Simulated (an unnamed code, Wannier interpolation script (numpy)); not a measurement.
# Strain and the Hall conductivities of LuHg, part 2 of 2

Aim: follow the Hall conductivities of LuHg as the cell is strained.

unnamed code; PBE, plane waves, spinors with spin–orbit coupling; Wannier interpolation.

So far, spin Hall conductivity: step 4 (sums over the zone) 274; step 7 (Berry-phase sums) 262.

**8. SCF on spinors, the unnamed code**

Level of this step: PBE plane-wave DFT on spinors with spin-orbit coupling, PAW potentials (unnamed code).

The cell is changed (axial strain +0.040, counted from the unstrained cell), and the chain is run anew.

The cell differs from the one that the last finished run ended in (c 3.533 → 3.751 Å; other edges change by under 0.2 %).

The input, input.yaml:

```yaml
crystal:
  lattice:
    - [3.5369545, 0.0, 0.0]
    - [0.0, 3.5369545, 0.0]
    - [0.0, 0.0, 3.75128]
  atoms:
    - { symbol: Lu, position: [0.5, 0.5, 0.5] }
    - { symbol: Hg, position: [0.0, 0.0, 0.0] }
kpoints:
  mp_grid: { grid: [6, 6, 6] }
  band_path:
    path:
      - [0.0, 0.0, 0.0]
      - [0.0, 0.5, 0.0]
      - [0.5, 0.5, 0.0]
      - [0.0, 0.0, 0.0]
      - [0.0, 0.0, 0.5]
      - [0.0, 0.5, 0.5]
    npoints: 15
scf:
  occupations: { method: fermi_dirac, width: 0.05 }
  n_extra_bands: 23
  max_iter: 120
hamiltonian:
  xc: pbe
magnetization:
  noncollinear: true
  spin_orbit: true
output:
  write_bands: true
  eigenvalues: true
checkpoint:
  write: ck
```

Launch:

```
dft run input.yaml --threads 4 --pin off --max-ram 9216MiB --backend cpu --events-out ev --progress --plain --runs-dir out
```

Numbers of over 12 decimals in the logs are rounded to 6 here.

Log:

```text
[...]
Crystal: 2 atoms, lattice volume = 46.929 Å³
Basis set: ecut = 420 eV, 929 PW (Γ)
Bands: 68, of which v1, the nominal top of the filled ones, is band 45 counted from 1 (44 counted from 0)
Symmetry: 16 space group operations + 16 with time reversal
[...]
k-points: 40 of 216
Projection manifold: j_resolved (fully-relativistic pseudo-atomic orbitals)
[...]
k-point 0: bands = [... 41 lower, 12.0042, 17.2450, 17.2450, 17.3706, 17.3706, 19.8056, 19.8056, 21.1083, ... 19 higher]
  k-point 1: bands = [... 41 lower, 12.0112, 16.5009, 16.5009, 17.1477, 17.1477, 19.2199, 19.2199, 20.0692, ... 19 higher]
  k-point 2: bands = [... 41 lower, 12.0267, 14.1921, 14.1921, 16.9489, 16.9489, 18.4555, 18.4555, 18.9764, ... 19 higher]
  k-point 39: bands = [... 41 lower, 14.3158, 14.9454, 14.9454, 15.0386, 15.0386, 15.3496, 15.3496, 21.5161, ... 19 higher]
[key lines of the parts left out:]
SCF converged after 10 iterations
Magnetization: |M| = 0.0000 μB,  M = (+0.0000, +0.0000, +0.0000) μB
Free energy (F): -28604.641328 eV
Fermi energy:    16.897955 eV
```

Elapsed: 10 s, on 4 threads of Intel Xeon Platinum 8488C (Sapphire Rapids), shared host; peak memory 0.71 GiB; 38 s of CPU time.

Read from the output:

```
Fermi energy : 16.90 eV
```

The run, held to time reversal, converged; its Fermi energy lies at 16.90 eV on this program's zero.

**9. The Wannier set**

The Wannier step is made anew for this run.

Trial orbitals: Lu 6s, Lu 6p, Lu 5d, Lu 4f, Hg 6s, Hg 6p and Hg 5d (50 spinor functions). The windows are counted from the Fermi energy of the run before: outer to 30.4 eV above it, frozen to 3.0 eV.

input.yaml, the sections that differ from step 8:

```yaml
kpoints:
  mp_grid: { grid: [6, 6, 6] }
checkpoint:
  read: ck
output:
  wannier:
    kmesh: [4, 4, 4]
    projections:
      - { species: Lu, l: s, shell: 6 }
      - { species: Lu, l: p, shell: 6 }
      - { species: Lu, l: d, shell: 5 }
      - { species: Lu, l: f, shell: 4 }
      - { species: Hg, l: s, shell: 6 }
      - { species: Hg, l: p, shell: 6 }
      - { species: Hg, l: d, shell: 5 }
    seedname: w
    disentanglement: { window: [7.91, 47.25], frozen_window: [7.91, 19.9] }
# crystal, scf, hamiltonian, magnetization: as in step 8
```

Log:

```text
[...]
Crystal: 2 atoms, lattice volume = 46.929 Å³
Basis set: ecut = 420 eV, 929 PW (Γ)
Bands: 68, of which v1, the nominal top of the filled ones, is band 45 counted from 1 (44 counted from 0)
Symmetry: 16 space group operations + 16 with time reversal
[...]
k-points: 40 of 216
Projection manifold: j_resolved (fully-relativistic pseudo-atomic orbitals)
[...]
k-point 0: bands = [... 41 lower, 12.0045, 17.2450, 17.2450, 17.3706, 17.3706, 19.8056, 19.8056, 21.1083, ... 19 higher]
  k-point 1: bands = [... 41 lower, 12.0115, 16.5010, 16.5010, 17.1477, 17.1477, 19.2199, 19.2199, 20.0692, ... 19 higher]
  k-point 2: bands = [... 41 lower, 12.0269, 14.1921, 14.1921, 16.9489, 16.9489, 18.4555, 18.4555, 18.9764, ... 19 higher]
  k-point 39: bands = [... 41 lower, 14.3158, 14.9455, 14.9455, 15.0386, 15.0386, 15.3496, 15.3496, 21.5161, ... 19 higher]
[key lines of the parts left out:]
SCF converged after 2 iterations
Magnetization: |M| = 0.0000 μB,  M = (+0.0000, +0.0000, +0.0000) μB
Free energy (F): -28604.641328 eV
Fermi energy:    16.897967 eV
```

Elapsed: 14 s, on 4 threads; peak memory 0.78 GiB.

The run warns that some states missed the solver's threshold; the test on the path below shows whether that reached the model.

The run wrote the overlaps, projections and energies for the next step.

**10. Berry-phase sums**

The script again builds its own model from the overlaps and sums it.

The input, berry.in:

```
seed = w
model = projections
fermi_energy = 16.89796
temperature = 100
threads = 4
electrons = 29
meshes = 16 16 16  32 32 32  48 48 48
reduce_mesh = true
outer_window = 7.91 46.74
frozen_window = 7.91 19.90
subspace_iterations = 15
spread_steps = 150
start = atomic
l_leaves_out = 2 6  # p shells of the metals
broadening = 0.05
bands_file = bands.tsv
path = 0 0 0  0 0.5 0  0.5 0.5 0  0 0 0  0 0 0.5  0 0.5 0.5
check_window = 1.5
```

Launch:

```
python berry.py berry.in
```

Log:

```text
Wannier interpolation of Berry-phase quantities

 bands 102, functions 50, k-points 64 (4 4 4), neighbours 6
 states in the outer window: 78 to 84; frozen: 32 to 36
 subspace: Omega_I = 37.6539 A^2 after 15 iterations; least singular value of the projections 8.70e-02; spread descent 150 steps; share on the trial orbitals 0.9931
 total spread 46.9620 A^2
   n      centre (A)                     spread (A^2)
   1    0.8595    1.8812    1.8715     1.4631
   2    2.6476    1.9343    1.8885     1.4475
   3    1.7476    1.7944    2.8931     1.4208
   4    1.8058    1.8068    0.8604     1.4175
   5    2.5900    2.0571    1.8617     1.4491
   6    0.9481    2.0338    1.9243     1.4398
[...]
sums are averaged over 32 operations of the point group (16 with time reversal)
 Fermi level of the model for 29 electrons at 100 K: 16.8245 eV (-73 meV from the typed one)

 bands on the path within 1.5 eV of the Fermi level: miss against the run's own, r.m.s. 16.6 meV, largest 73 meV (680 levels)
 model ready after 33 s

 anomalous Hall conductivity at the Fermi level (S/cm)
   mesh            T = 0: yz          zx          xy    |  T: yz          zx          xy       seconds   points summed
   16   16   16          0.0         0.0         0.0  |         0.0         0.0         0.0       6.8      4096
   32   32   32          0.0         0.0         0.0  |         0.0         0.0         0.0       7.9      4800
   48   48   48          0.0         0.0         0.0  |         0.0         0.0         0.0      19.8     12544
 mesh 16 16 16: spin Hall z:xy x:yz y:zx     317.5     212.2     192.6; orbital    1007.2    1018.7    1133.6; Nernst   0.000   0.000   0.000
 mesh 32 32 32: spin Hall z:xy x:yz y:zx     390.7     243.3     202.1; orbital    1010.3    1019.8    1116.0; Nernst   0.000   0.000   0.000
 mesh 48 48 48: spin Hall z:xy x:yz y:zx     376.1     235.7     207.9; orbital    1011.1    1022.2    1108.8; Nernst   0.000   0.000   0.000
 largest part removed by the averaging on the shifted mesh 16 16 16 (noise of model and mesh): ahc 16, shc 56, ohc 15

 at the Fermi level, T = 100 K: states below 29.001, density of states 1.263 /eV a cell
[...]
plasma energies xx yy zz (eV):    4.924    4.924    4.707
[...]
spin Hall conductivity ((hbar/e) S/cm); rows current, columns field
   x         0.0        0.0        0.0
             0.0        0.0      235.7
             0.0     -207.9        0.0
   y         0.0        0.0     -235.7
             0.0        0.0        0.0
           207.9        0.0        0.0
   z         0.0      376.1        0.0
          -376.1        0.0        0.0
             0.0        0.0        0.0
 orbital (atom-centred) Hall conductivity ((hbar/e) S/cm); rows current, columns field
   x         0.0        0.0        0.0
             0.0        0.0     1022.2
             0.0    -1108.8        0.0
   y         0.0        0.0    -1022.2
             0.0        0.0        0.0
          1108.8        0.0        0.0
   z         0.0     1011.1        0.0
         -1011.1        0.0        0.0
             0.0        0.0        0.0
[...]
done after 67 s
```

Run time: 68 s. Hardware: 4 threads; peak memory 0.48 GiB; 3.1 min of CPU time.

Counting electrons on the dense mesh moves the Fermi energy by -73 meV from the typed one; the mesh and smearing of the self-consistent run and the miss of the model all enter. All sums of the script use the moved value.

The model follows the run's bands within 1.5 eV of the Fermi energy to 17 meV r.m.s. and 73 meV at worst, inside the 50 and 400 meV that were set as limits.

On the meshes from coarse to fine the spin Hall component z:xy at 100 K reads 318, 391 and 376 (hbar/e) S/cm. The last step changes it by about 4 %.

**11. Trends**

```csv
run,spin Hall conductivity ((hbar/e) S/cm),"miss along the path near the Fermi energy, r.m.s. (eV)",core-minutes
unstrained,274,0.0208,6.1
volume strain -0.060,262,0.0250,5.7
axial strain +0.040,376,0.0166,6.1
```

The runs together, line z:xy. Spin Hall conductivity, z:xy against shift of the Fermi energy, zero at the neutral filling; values in (hbar/e) S/cm:

```csv
shift of the Fermi energy (eV),unstrained,volume strain -0.060,axial strain +0.040
-1.50,48.4,52.6,131
-1.40,38.3,54.1,120
-1.35,33.9,45.8,118
-1.25,26.1,53.6,100
-1.20,28.6,52.4,95.7
-1.10,35.2,72.6,73.6
-1.00,100,140,60.2
-0.95,152,186,46.4
-0.85,279,302,71.3
-0.75,300,322,153
-0.70,308,330,215
-0.60,312,339,284
-0.55,307,340,300
-0.45,312,346,314
-0.35,312,342,337
-0.30,311,340,351
-0.20,309,335,360
-0.10,300,312,392
-0.05,282,288,383
0.00,274,262,376
0.05,230,225,374
0.10,193,182,326
0.20,50.8,49.5,209
0.30,-96.9,-107,93.3
0.35,-123,-137,31.2
0.45,-118,-133,-29.7
0.55,-116,-226,-70.6
0.60,-274,-477,-49.9
0.70,-221,-160,-54.7
0.75,-87,-94.1,-144
0.85,-50,-70.3,-195
0.95,-93,-107,-79.6
1.00,-145,-152,-93.2
1.10,-250,-248,-145
1.20,-345,-326,-265
1.25,-410,-370,-339
1.35,-569,-487,-524
1.40,-658,-549,-626
1.50,-878,-710,-869
```

The three components z:xy, x:yz and y:zx, in (ħ/e) S/cm:

```csv
run,z:xy,x:yz,y:zx
unstrained,274,274,274
volume strain -0.060,262,262,262
axial strain +0.040,376,236,208
```

**12. Summary of results**

| Item | Value |
| --- | --- |
| spin Hall conductivity z:xy, unstrained | 274 (hbar/e) S/cm |
| spin Hall conductivity z:xy, volume strain -0.060 | 262 (hbar/e) S/cm |
| spin Hall conductivity z:xy, axial strain +0.040 | 376 (hbar/e) S/cm |

**Reading.** The component that moves most, z:xy, spans 262 to 376 (ħ/e) S/cm over the 3 runs whose values stand. Atoms moved with the cell and were not relaxed. The key l_leaves_out is set in some of the runs alone, so the orbital Hall values in their logs rest on different operators. Some of the Wannier steps also ran the program's own minimisation, which adds to their cost and isn't used in the sums. Axial strain changes the main axis by the stated share at fixed volume. Only the intrinsic part is computed; wherever there are carriers, scattering adds side-jump and skew parts of either sign.

[Logs and program files are shortened in this print: banners, set-up blocks, solver, clock and traceback lines can be left out without a mark of their own.]

[Logs are printed without paths, hosts, clocks, repeated set-up lines and the standing remarks that a program may print on its own settings, such as how far it seeks lower states.]

[Hosts, paths, dates, database ids (printed as entryN), source tags and the programs' standing remarks are cut or masked in the printed files.]

[Where a cell is said to come from a database of computed structures, the database is the Materials Project.]

[Lattice constants of own cells that a recipe calls measured were typed without a cited source.]
